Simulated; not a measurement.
# Sc_Al (0) in a 54-atom cell of AlN (F-43m)

Aim: the structure, spin and electronic states of Sc_Al in AlN (F-43m) with charge 0. The model is a cell of 54 host atoms with 1 Al taken out and 1 Sc put in.

Main program and level: unnamed code; plane-wave PAW DFT, r2SCAN; relaxation and single points of a defect supercell.

### 1. The starting structure

The cell holds 54 atoms: 26 Al, 27 N and 1 Sc. Its edges and angles: a = 9.269 Å, b = 9.269 Å, c = 9.269 Å, α = 60.0°, β = 60.0°, γ = 60.0°. It derives from AlN (space group F-43m). Nearest the centre at fractional (0.333, 0.667, 0.667): Sc35 at 0.00 Å, N34 at 1.89 Å, N30 at 1.89 Å, N18 at 1.89 Å, N36 at 1.89 Å, Al23 at 3.09 Å, Al31 at 3.09 Å, Al5 at 3.09 Å.

Coordinates:

```xyz
54
Lattice="0.0000 6.5542 6.5542 6.5542 0.0000 6.5542 6.5542 6.5542 0.0000" Properties=species:S:1:pos:R:3 pbc="T T T"
Al    0.0000    0.0000    0.0000
N     1.0924    1.0924    1.0924
Al    2.1847    2.1847    0.0000
N     3.2771    3.2771    1.0924
Al    4.3695    4.3695    0.0000
N     5.4618    5.4618    1.0924
Al    2.1847    0.0000    2.1847
N     3.2771    1.0924    3.2771
Al    4.3695    2.1847    2.1847
N     5.4618    3.2771    3.2771
Al    6.5542    4.3695    2.1847
N     7.6466    5.4618    3.2771
Al    4.3695    0.0000    4.3695
N     5.4618    1.0924    5.4618
Al    6.5542    2.1847    4.3695
N     7.6466    3.2771    5.4618
Al    8.7389    4.3695    4.3695
N     9.8313    5.4618    5.4618
Al    0.0000    2.1847    2.1847
N     1.0924    3.2771    3.2771
Al    2.1847    4.3695    2.1847
N     3.2771    5.4618    3.2771
Al    4.3695    6.5542    2.1847
N     5.4618    7.6466    3.2771
Al    2.1847    2.1847    4.3695
N     3.2771    3.2771    5.4618
Al    4.3695    4.3695    4.3695
N     5.4618    5.4618    5.4618
Al    6.5542    6.5542    4.3695
N     7.6466    7.6466    5.4618
Al    4.3695    2.1847    6.5542
N     5.4618    3.2771    7.6466
Al    6.5542    4.3695    6.5542
N     7.6466    5.4618    7.6466
Sc    8.7389    6.5542    6.5542
N     9.8313    7.6466    7.6466
Al    0.0000    4.3695    4.3695
N     1.0924    5.4618    5.4618
Al    2.1847    6.5542    4.3695
N     3.2771    7.6466    5.4618
Al    4.3695    8.7389    4.3695
N     5.4618    9.8313    5.4618
Al    2.1847    4.3695    6.5542
N     3.2771    5.4618    7.6466
Al    4.3695    6.5542    6.5542
N     5.4618    7.6466    7.6466
Al    6.5542    8.7389    6.5542
N     7.6466    9.8313    7.6466
Al    4.3695    4.3695    8.7389
N     5.4618    5.4618    9.8313
Al    6.5542    6.5542    8.7389
N     7.6466    7.6466    9.8313
Al    8.7389    8.7389    8.7389
N     9.8313    9.8313    9.8313
```

Screening for the image-charge correction: ε∞ = 4.64, ε0 = 8.51, computed on the host (DFPT, PBEsol, on the r2SCAN cell), and a cell off the functional's own equilibrium shifts the ionic part.

The cell's shortest repeat is 9.3 Å.

### 2. Geometry, r2SCAN

Random displacements of about 0.05 Å break the site symmetry at the start, so that the relaxation can reach a distorted minimum if there is one. Forces are taken at one point at (¼, ¼, ¼).

Input file q0.relax/input.yaml:

```yaml
crystal:
  lattice:
    - [0.0, 6.55418986, 6.55418986]
    - [6.55418986, 0.0, 6.55418986]
    - [6.55418986, 6.55418986, 0.0]
  atoms:
    - { symbol: Al, position: [0.0, 0.0, 0.0] }
    - { symbol: "N", position: [0.08333333, 0.08333333, 0.08333333] }
    - { symbol: Al, position: [0.0, 0.0, 0.33333333] }
    - { symbol: "N", position: [0.08333333, 0.08333333, 0.41666667] }
    - { symbol: Al, position: [0.0, 0.0, 0.66666667] }
    - { symbol: "N", position: [0.08333333, 0.08333333, 0.75] }
    - { symbol: Al, position: [0.0, 0.33333333, 0.0] }
    - { symbol: "N", position: [0.08333333, 0.41666667, 0.08333333] }
    - { symbol: Al, position: [0.0, 0.33333333, 0.33333333] }
    - { symbol: "N", position: [0.08333333, 0.41666667, 0.41666667] }
    - { symbol: Al, position: [0.0, 0.33333333, 0.66666667] }
    - { symbol: "N", position: [0.08333333, 0.41666667, 0.75] }
    - { symbol: Al, position: [0.0, 0.66666667, 0.0] }
    - { symbol: "N", position: [0.08333333, 0.75, 0.08333333] }
    - { symbol: Al, position: [0.0, 0.66666667, 0.33333333] }
    - { symbol: "N", position: [0.08333333, 0.75, 0.41666667] }
    - { symbol: Al, position: [0.0, 0.66666667, 0.66666667] }
    - { symbol: "N", position: [0.08333333, 0.75, 0.75] }
    - { symbol: Al, position: [0.33333333, 0.0, 0.0] }
    - { symbol: "N", position: [0.41666667, 0.08333333, 0.08333333] }
    - { symbol: Al, position: [0.33333333, 0.0, 0.33333333] }
    - { symbol: "N", position: [0.41666667, 0.08333333, 0.41666667] }
    - { symbol: Al, position: [0.33333333, 0.0, 0.66666667] }
    - { symbol: "N", position: [0.41666667, 0.08333333, 0.75] }
    - { symbol: Al, position: [0.33333333, 0.33333333, 0.0] }
    - { symbol: "N", position: [0.41666667, 0.41666667, 0.08333333] }
    - { symbol: Al, position: [0.33333333, 0.33333333, 0.33333333] }
    - { symbol: "N", position: [0.41666667, 0.41666667, 0.41666667] }
    - { symbol: Al, position: [0.33333333, 0.33333333, 0.66666667] }
    - { symbol: "N", position: [0.41666667, 0.41666667, 0.75] }
    - { symbol: Al, position: [0.33333333, 0.66666667, 0.0] }
    - { symbol: "N", position: [0.41666667, 0.75, 0.08333333] }
    - { symbol: Al, position: [0.33333333, 0.66666667, 0.33333333] }
    - { symbol: "N", position: [0.41666667, 0.75, 0.41666667] }
    - { symbol: Sc, position: [0.33333333, 0.66666667, 0.66666667] }
    - { symbol: "N", position: [0.41666667, 0.75, 0.75] }
    - { symbol: Al, position: [0.66666667, 0.0, 0.0] }
    - { symbol: "N", position: [0.75, 0.08333333, 0.08333333] }
    - { symbol: Al, position: [0.66666667, 0.0, 0.33333333] }
    - { symbol: "N", position: [0.75, 0.08333333, 0.41666667] }
    - { symbol: Al, position: [0.66666667, 0.0, 0.66666667] }
    - { symbol: "N", position: [0.75, 0.08333333, 0.75] }
    - { symbol: Al, position: [0.66666667, 0.33333333, 0.0] }
    - { symbol: "N", position: [0.75, 0.41666667, 0.08333333] }
    - { symbol: Al, position: [0.66666667, 0.33333333, 0.33333333] }
    - { symbol: "N", position: [0.75, 0.41666667, 0.41666667] }
    - { symbol: Al, position: [0.66666667, 0.33333333, 0.66666667] }
    - { symbol: "N", position: [0.75, 0.41666667, 0.75] }
    - { symbol: Al, position: [0.66666667, 0.66666667, 0.0] }
    - { symbol: "N", position: [0.75, 0.75, 0.08333333] }
    - { symbol: Al, position: [0.66666667, 0.66666667, 0.33333333] }
    - { symbol: "N", position: [0.75, 0.75, 0.41666667] }
    - { symbol: Al, position: [0.66666667, 0.66666667, 0.66666667] }
    - { symbol: "N", position: [0.75, 0.75, 0.75] }
  host:
    repeats: [3, 3, 3]
    atoms:
      - { symbol: Al, position: [0.0, 0.0, 0.0] }
      - { symbol: "N", position: [0.25, 0.25, 0.25] }
basis:
  ecutwfc: 500
  xc_grid: 2
hamiltonian:
  xc: r2scan
  pseudopotentials: { kind: paw, paw: { folder: soft_1 } }
kpoints:
  mp_grid: { grid: [1, 1, 1], shift: [0.25, 0.25, 0.25] }
scf:
  occupations: { method: fixed }
  max_iter: 80
output:
  forces: true
  charged_corrections:
    epsilon: 4.64
    static_epsilon: 8.51
    defect_position: [0.333333, 0.666667, 0.666667]
relax:
  f_tol: 0.02
  max_steps: 80
  random_displacement: { amplitude: 0.05, seed: 9318 }
checkpoint:
  write: "../q0.relax.run"
  compress: false
  write_wavefunctions: true
  write_every: 100000
```

On the command line:

```
> dft run input.yaml --threads 4 --pin off --max-ram 7536MiB --backend cpu --events-out ev --progress --plain --runs-dir out
```

Numbers of over 12 decimals in the logs are rounded to 6 here.

Output:

```text
[... repeated set-up lines and file paths are left out, and long positions are rounded to six places ...]
Engine: dft, aarch64-unknown-linux-gnu
Pseudopotentials: kind: paw
Pseudopotential: Al, paw, valence charge 3, recommended cutoff 500 eV (meta_gga), soft_1/Al.paw
Pseudopotential: N, paw, valence charge 5, recommended cutoff 500 eV (meta_gga), soft_1/N.paw
Pseudopotential: Sc, paw, valence charge 11, recommended cutoff 500 eV (meta_gga), soft_1/Sc.paw
Functional definition: r2SCAN
  parameter k0 = 0.174
  parameter k1 = 0.065
  parameter a1 = 4.9479
  exchange = r2scan_x(k0 = k0, k1 = k1, a1 = a1)
  correlation = r2scan_c
Crystal: 54 atoms, lattice volume = 563.102 Å³
Basis set: ecut = 500 eV, 14331 PW (Γ), exchange–correlation on 144×144×144 points (8 copies of the dense FFT grid, shifted against one another)
Bands: 166, of which v1, the nominal top of the filled ones, is band 112 counted from 1 (111 counted from 0)
Symmetry: 1 space group operations
k-points: 1
Non-local potential: Al, projectors of the file, l = 0: 2, l = 1: 2, l = 2: 1
Non-local potential: N, projectors of the file, l = 0: 2, l = 1: 2, l = 2: 1
Non-local potential: Sc, projectors of the file, l = 0: 3, l = 1: 2, l = 2: 3, l = 3: 1
PAW form: soft (Blöchl's): semilocal exchange-correlation on the pseudo side does not see the compensation charge
PAW frozen core: Al, regenerated for the run's functional (the file was generated under x = pbe(κ = 0.804, μ = 0.219515), c = pbe(β = 0.066725))
PAW frozen core: N, regenerated for the run's functional (the file was generated under x = pbe(κ = 0.804, μ = 0.219515), c = pbe(β = 0.066725))
PAW frozen core: Sc, regenerated for the run's functional (the file was generated under x = pbe(κ = 0.804, μ = 0.219515), c = pbe(β = 0.066725))
PAW one-centre angular grid: Al, 302 points (default); XC on 160 Gauss nodes
PAW one-centre angular grid: N, 302 points (default); XC on 160 Gauss nodes
PAW one-centre angular grid: Sc, 590 points (default); XC on 224 Gauss nodes
Initial density: superposition of atomic densities (chi_scale 0.1, normalization cell, long waves kept (reshape's long-wave potential 0.17 eV rms))
Initial wavefunctions: pseudopotential atomic-orbital guess
Functional: x = r2scan, c = r2scan; τ floored in thin density (d = 2e-4 eV/Å³)
SCF iter   1: F=—  HF=-26694.326729 eV  |F-HF|=—  |Δ(HF+E_count)|=         —  Δρ=1.36e-1  dr2=1.38e2  dr2_τ=1.49e1  ethr=3.10e-3  ⟨swp⟩=4.0  Hψ=569  notcnv=0  defer=52
preconditioner: auto → Resta (q_TF=auto, 2.340 Å⁻¹)  ε∞=3.4  [insulator: Δε(μ)=4.436 eV  Ē_g=14.731 eV  n_scr=112 (ndim 8)  ℏωp=23.0 eV  f_vac=0.000  ε∞_Penn≈3.4]
SCF iter   2: F=—  HF=-26659.837275 eV  |F-HF|=—  |Δ(HF+E_count)|=    3.45e1  Δρ=4.81e-2  dr2=1.12e1  dr2_τ=2.57e0  ethr=3.10e-3  ⟨swp⟩=4.0  Hψ=307  notcnv=0  defer=51
SCF iter   3: F=—  HF=-26661.930092 eV  |F-HF|=—  |Δ(HF+E_count)|=    2.09e0  Δρ=2.37e-2  dr2=2.06e0  dr2_τ=1.25e-1  ethr=3.10e-3  ⟨swp⟩=3.0  Hψ=351  notcnv=0  defer=50
SCF iter   4: F=—  HF=-26662.248736 eV  |F-HF|=—  |Δ(HF+E_count)|=   3.19e-1  Δρ=4.13e-3  dr2=8.78e-2  dr2_τ=1.77e-2  ethr=9.21e-4  ⟨swp⟩=3.0  Hψ=230  notcnv=0  defer=51
SCF iter   5: F=—  HF=-26662.242012 eV  |F-HF|=—  |Δ(HF+E_count)|=   6.72e-3  Δρ=9.97e-4  dr2=4.19e-3  dr2_τ=5.25e-4  ethr=3.92e-5  ⟨swp⟩=3.0  Hψ=232  notcnv=0  defer=52
SCF iter   6: F=—  HF=-26662.243328 eV  |F-HF|=—  |Δ(HF+E_count)|=   1.32e-3  Δρ=4.66e-4  dr2=1.21e-3  dr2_τ=1.81e-4  ethr=1.87e-6  ⟨swp⟩=2.0  Hψ=253  notcnv=0  defer=52
SCF iter   7: F=—  HF=-26662.243173 eV  |F-HF|=—  |Δ(HF+E_count)|=   1.54e-4  Δρ=9.88e-5  dr2=5.41e-5  dr2_τ=4.60e-6  ethr=5.40e-7  ⟨swp⟩=2.0  Hψ=229  notcnv=0  defer=52
SCF iter   8: F=-26662.243187 eV  HF=-26662.243187 eV  |F-HF|=3.12e-7  |Δ(HF+E_count)|=   1.43e-5  Δρ=2.26e-5  dr2=2.22e-6  dr2_τ=3.36e-7  ethr=4.46e-9  ⟨swp⟩=4.0  Hψ=422  notcnv=0
SCF 1 converged in 8 iterations: F = -26662.243187 eV  dr2 = 2.22e-6
  greatest PAW one-centre occupation: 0.998 electrons in one spin orbital (limit 2), on the Sc atom at site 34 (counted from 0), in its partial waves of l = 0
relax step   1: F+E_penalty+E_count = -26662.24318701 eV  Δ(F+E_penalty+E_count) = +0.000e0 eV  max|allowed force component| = 4.035e0 eV/Å  Δτ_max = 0.0000 Å  (8 SCF iters, dr2 threshold 1.00e-5 eV, accepted)
[... the SCF cycles and remarks between the steps are left out from here to the last step ...]
relax step   2: F+E_penalty+E_count = -26664.74794037 eV  Δ(F+E_penalty+E_count) = -2.505e0 eV  max|allowed force component| = 1.441e0 eV/Å  Δτ_max = 0.1243 Å  (6 SCF iters, dr2 threshold 1.00e-4 eV, accepted)
relax step   3: F+E_penalty+E_count = -26665.42558585 eV  Δ(F+E_penalty+E_count) = -6.776e-1 eV  max|allowed force component| = 1.493e-1 eV/Å  Δτ_max = 0.0751 Å  (6 SCF iters, dr2 threshold 1.00e-4 eV, accepted)
relax step   4: F+E_penalty+E_count = -26665.42731896 eV  Δ(F+E_penalty+E_count) = -1.733e-3 eV  max|allowed force component| = 1.787e-1 eV/Å  Δτ_max = 0.0235 Å  (5 SCF iters, dr2 threshold 1.39e-6 eV, accepted)
relax step   5: F+E_penalty+E_count = -26665.43305209 eV  Δ(F+E_penalty+E_count) = -5.733e-3 eV  max|allowed force component| = 4.748e-2 eV/Å  Δτ_max = 0.0202 Å  (5 SCF iters, dr2 threshold 2.00e-6 eV, accepted)
SCF iter   1: F=—  HF=-26665.433914 eV  |F-HF|=—  |Δ(HF+E_count)|=         —  Δρ=2.03e-4  dr2=2.63e-4  dr2_τ=4.85e-4  ethr=1.11e-6  ⟨swp⟩=4.0  Hψ=327  notcnv=0  defer=51
SCF iter   2: F=—  HF=-26665.433888 eV  |F-HF|=—  |Δ(HF+E_count)|=   2.55e-5  Δρ=9.70e-5  dr2=6.05e-5  dr2_τ=2.18e-6  ethr=1.17e-7  ⟨swp⟩=2.0  Hψ=284  notcnv=0  defer=45
SCF iter   3: F=—  HF=-26665.433639 eV  |F-HF|=—  |Δ(HF+E_count)|=   2.50e-4  Δρ=3.29e-5  dr2=5.60e-6  dr2_τ=9.46e-7  ethr=2.70e-8  ⟨swp⟩=2.0  Hψ=204  notcnv=0  defer=45
SCF iter   4: F=—  HF=-26665.433638 eV  |F-HF|=—  |Δ(HF+E_count)|=   2.30e-7  Δρ=8.57e-6  dr2=5.00e-7  dr2_τ=2.81e-8  ethr=2.50e-9  ⟨swp⟩=2.0  Hψ=225  notcnv=0  defer=45
SCF iter   5: F=-26665.433638 eV  HF=-26665.433638 eV  |F-HF|=1.89e-8  |Δ(HF+E_count)|=   8.03e-8  Δρ=2.59e-6  dr2=4.02e-8  dr2_τ=5.27e-9  ethr=4.46e-11  ⟨swp⟩=4.0  Hψ=454  notcnv=0
SCF 6 converged in 5 iterations: F = -26665.433638 eV  dr2 = 4.02e-8
relax step   6: F+E_penalty+E_count = -26665.43363834 eV  Δ(F+E_penalty+E_count) = -5.863e-4 eV  max|allowed force component| = 9.570e-3 eV/Å  Δτ_max = 0.0022 Å  (5 SCF iters, accepted)
NSCF: frozen V_eff on 1 k-points
the band table was solved once a step of the walk had ended and its energy, with any forces and stress, was formed, with the checks that follow a solve (970 applications of the Hamiltonian). They found nothing against the state; [...]
iter 1 solved again at ethr=1.81e-11 eV; its pass at ethr=3.10e-3 eV (dr2=4.05e-8 eV) is discarded
SCF iter   1: F=—  HF=-26665.433638 eV  |F-HF|=—  |Δ(HF+E_count)|=         —  Δρ=2.59e-6  dr2=4.02e-8  dr2_τ=5.27e-9  ethr=1.81e-11  ⟨swp⟩=1.0  Hψ=461  notcnv=0
SCF iter   2: F=-26665.433638 eV  HF=-26665.433638 eV  |F-HF|=1.63e-9  |Δ(HF+E_count)|=   3.10e-9  Δρ=9.33e-7  dr2=5.12e-9  dr2_τ=8.18e-10  ethr=1.79e-11  ⟨swp⟩=3.0  Hψ=393  notcnv=0
SCF 7 converged in 2 iterations: F = -26665.433638 eV  dr2 = 5.12e-9
NSCF: frozen V_eff on 1 k-points
the band table was solved once a step of the walk had ended and its energy, with any forces and stress, was formed, with the checks that follow a solve (644 applications of the Hamiltonian). They found nothing against the state; [...]
SCF converged after 2 iterations
Free energy (F): -26665.433638 eV
Harris-Foulkes:  -26665.433638 eV  (|F-HF|=1.63e-9)
Internal energy: -26665.433638 eV  (E = F + TS)
E sigma→0 (E₀):  -26665.433638 eV
Fermi energy:    6.877792 eV
--- Per-component energies (eV) ---
  E_band       = 172.387480
  E_kinetic    = 4462.492393
  E_local      = -6757.574583  (includes V_loc(G=0)·N_el)
  E_nonlocal   = 1308.323779
  E_hartree    = 2547.782652
  E_xc         = -2650.098659
  E_vxc        = -3270.534912  (∫ρ·V_xc dr)
  E_paw        = -16860.223749  (= ΣΔE_a)
  E_vpaw       = -841.877583  (= ΣTr[D̂ρ^β])
  E_aug_tail   = -0.000137  (compensation charges beyond the density's cutoff)
  E_vtau       = 175.992538  (kinetic-family band-sum trace: ∫τ·v_τ [+ j·A + Jᵃ·Aᵃ] dr)
  E_ewald      = -8713.535783
  E_core_change = -2.599552  (= ΣΔE_core)
  E_smearing   = -0.000000  (= −TS)
  E_closure    = 0.000000  (closes the sum)
  Σ components = -26665.433638   (vs F -26665.433638, Δ=0.00e0)
--- Forces (eV/Å), atoms counted from 1 ---
  atom   1  Al    -0.00021561    -0.00133315    -0.00141108
  atom   2  N      0.00075616     0.00033046    -0.00052671
  [... 2 atoms left out ...]
  atom   5  Al     0.00212576     0.00039138     0.00062816
  [... 7 atoms left out ...]
  atom  13  Al    -0.00115533    -0.00163442     0.00077087
  [... 4 atoms left out ...]
  atom  18  N     -0.00493816     0.00963404     0.00800304
  [... 4 atoms left out ...]
  atom  23  Al    -0.00200126    -0.00272054    -0.00240112
  [... 6 atoms left out ...]
  atom  30  N      0.00254498    -0.00121865     0.00288150
  atom  31  Al     0.00026435    -0.00166414     0.00102223
  [... 2 atoms left out ...]
  atom  34  N      0.00125589     0.00015951    -0.00302074
  atom  35  Sc     0.00152079    -0.00466988    -0.00698265
  atom  36  N      0.00578619     0.00417659     0.00415971
  [... 16 atoms left out ...]
  atom  53  Al    -0.00100187    -0.00018120     0.00037132
  [... 1 atom left out ...]
  max |Σ_I F_I| component: 1.79e-3 eV/Å
--- Band table (eV) ---
  k-point 0: bands = ["-41.3029", "-19.1892", "-19.1787", "-19.1782", [... 158 left out ...] "18.2191", "18.2853", "18.2855", "18.4034"]
--- Relaxed structure (6 steps of the walk, 6 accepted, 0 SCFs on fresh bases) ---
  F+E_penalty+E_count = -26665.43363834 eV   max|allowed force component| = 9.570e-3 eV/Å
  atoms:
    - { symbol: Al, position: [0.000439, -0.000251, -0.000302] }
    - { symbol: N, position: [0.084104, 0.083328, 0.083266] }
    [... 2 atoms left out ...]
    - { symbol: Al, position: [-0.002857, 0.002387, 0.666879] }
    [... 7 atoms left out ...]
    - { symbol: Al, position: [-0.002848, 0.666932, 0.002341] }
    [... 4 atoms left out ...]
    - { symbol: N, position: [0.065300, 0.756332, 0.756263] }
    [... 4 atoms left out ...]
    - { symbol: Al, position: [0.334239, 0.001671, 0.666840] }
    [... 6 atoms left out ...]
    - { symbol: N, position: [0.423631, 0.398092, 0.756225] }
    - { symbol: Al, position: [0.334240, 0.666858, 0.001626] }
    [... 2 atoms left out ...]
    - { symbol: N, position: [0.423646, 0.756298, 0.398032] }
    - { symbol: Sc, position: [0.333070, 0.665790, 0.665716] }
    - { symbol: N, position: [0.423039, 0.755679, 0.755633] }
    [... 16 atoms left out ...]
    - { symbol: Al, position: [0.669014, 0.666872, 0.666826] }
    [... 1 atom left out ...]
```

Run time: 51 s. Hardware: 4 threads of Arm Neoverse V1, shared host; peak memory 1.2 GiB; 3.2 min of CPU time.

Step by step:

```tsv
step	energy less that of the first step (eV)	largest force component (eV/Å)
1	0.0000	4.0351
2	-2.5048	1.4414
3	-3.1824	0.1493
4	-3.1841	0.1787
5	-3.1899	0.0475
6	-3.1905	0.0096
```

The atoms that moved most (Å, from the sites as typed, ahead of the random displacement, the mean shift of all atoms taken out):

```tsv
atom	dx	dy	dz	length
N18	0.085	-0.080	-0.079	0.141
N34	-0.079	-0.079	0.084	0.140
N30	-0.079	0.084	-0.079	0.140
N36	0.076	0.076	0.076	0.132
Al17	0.007	-0.022	-0.022	0.032
Al29	-0.022	0.007	-0.022	0.032
Al33	-0.022	-0.022	0.007	0.032
Al5	0.019	-0.020	-0.006	0.028
```

The largest force component ends at 0.0096 eV/Å, within the tolerance of 0.02 eV/Å. The energy fell by 3.19 eV, counted from the randomly displaced start.

Neighbours of Sc35 at the end:

```tsv
atom	distance (Å)
N34	2.026
N30	2.026
N18	2.027
N36	2.042
Al33	3.106
Al17	3.106
Al29	3.106
Al21	3.117
Al5	3.117
Al25	3.117
Al13	3.117
Al51	3.117
Al47	3.117
Al23	3.124
Al31	3.124
Al53	3.124
```

(Part 1 of 2 ends here.)

[Logs are printed without paths, hosts, clocks, repeated set-up lines and the standing remarks that a program may print on its own settings, such as how far it seeks lower states.]

[Hosts, paths, dates, database ids (printed as entryN), source tags and the programs' standing remarks are cut or masked in the printed files.]

[A defect's name tells the site on which it was built; relaxed atoms can leave that site.]

[For some hosts the program warned that the k-mesh of the response run may be too coarse for force constants and the static dielectric constant; such warnings are not shown here.]
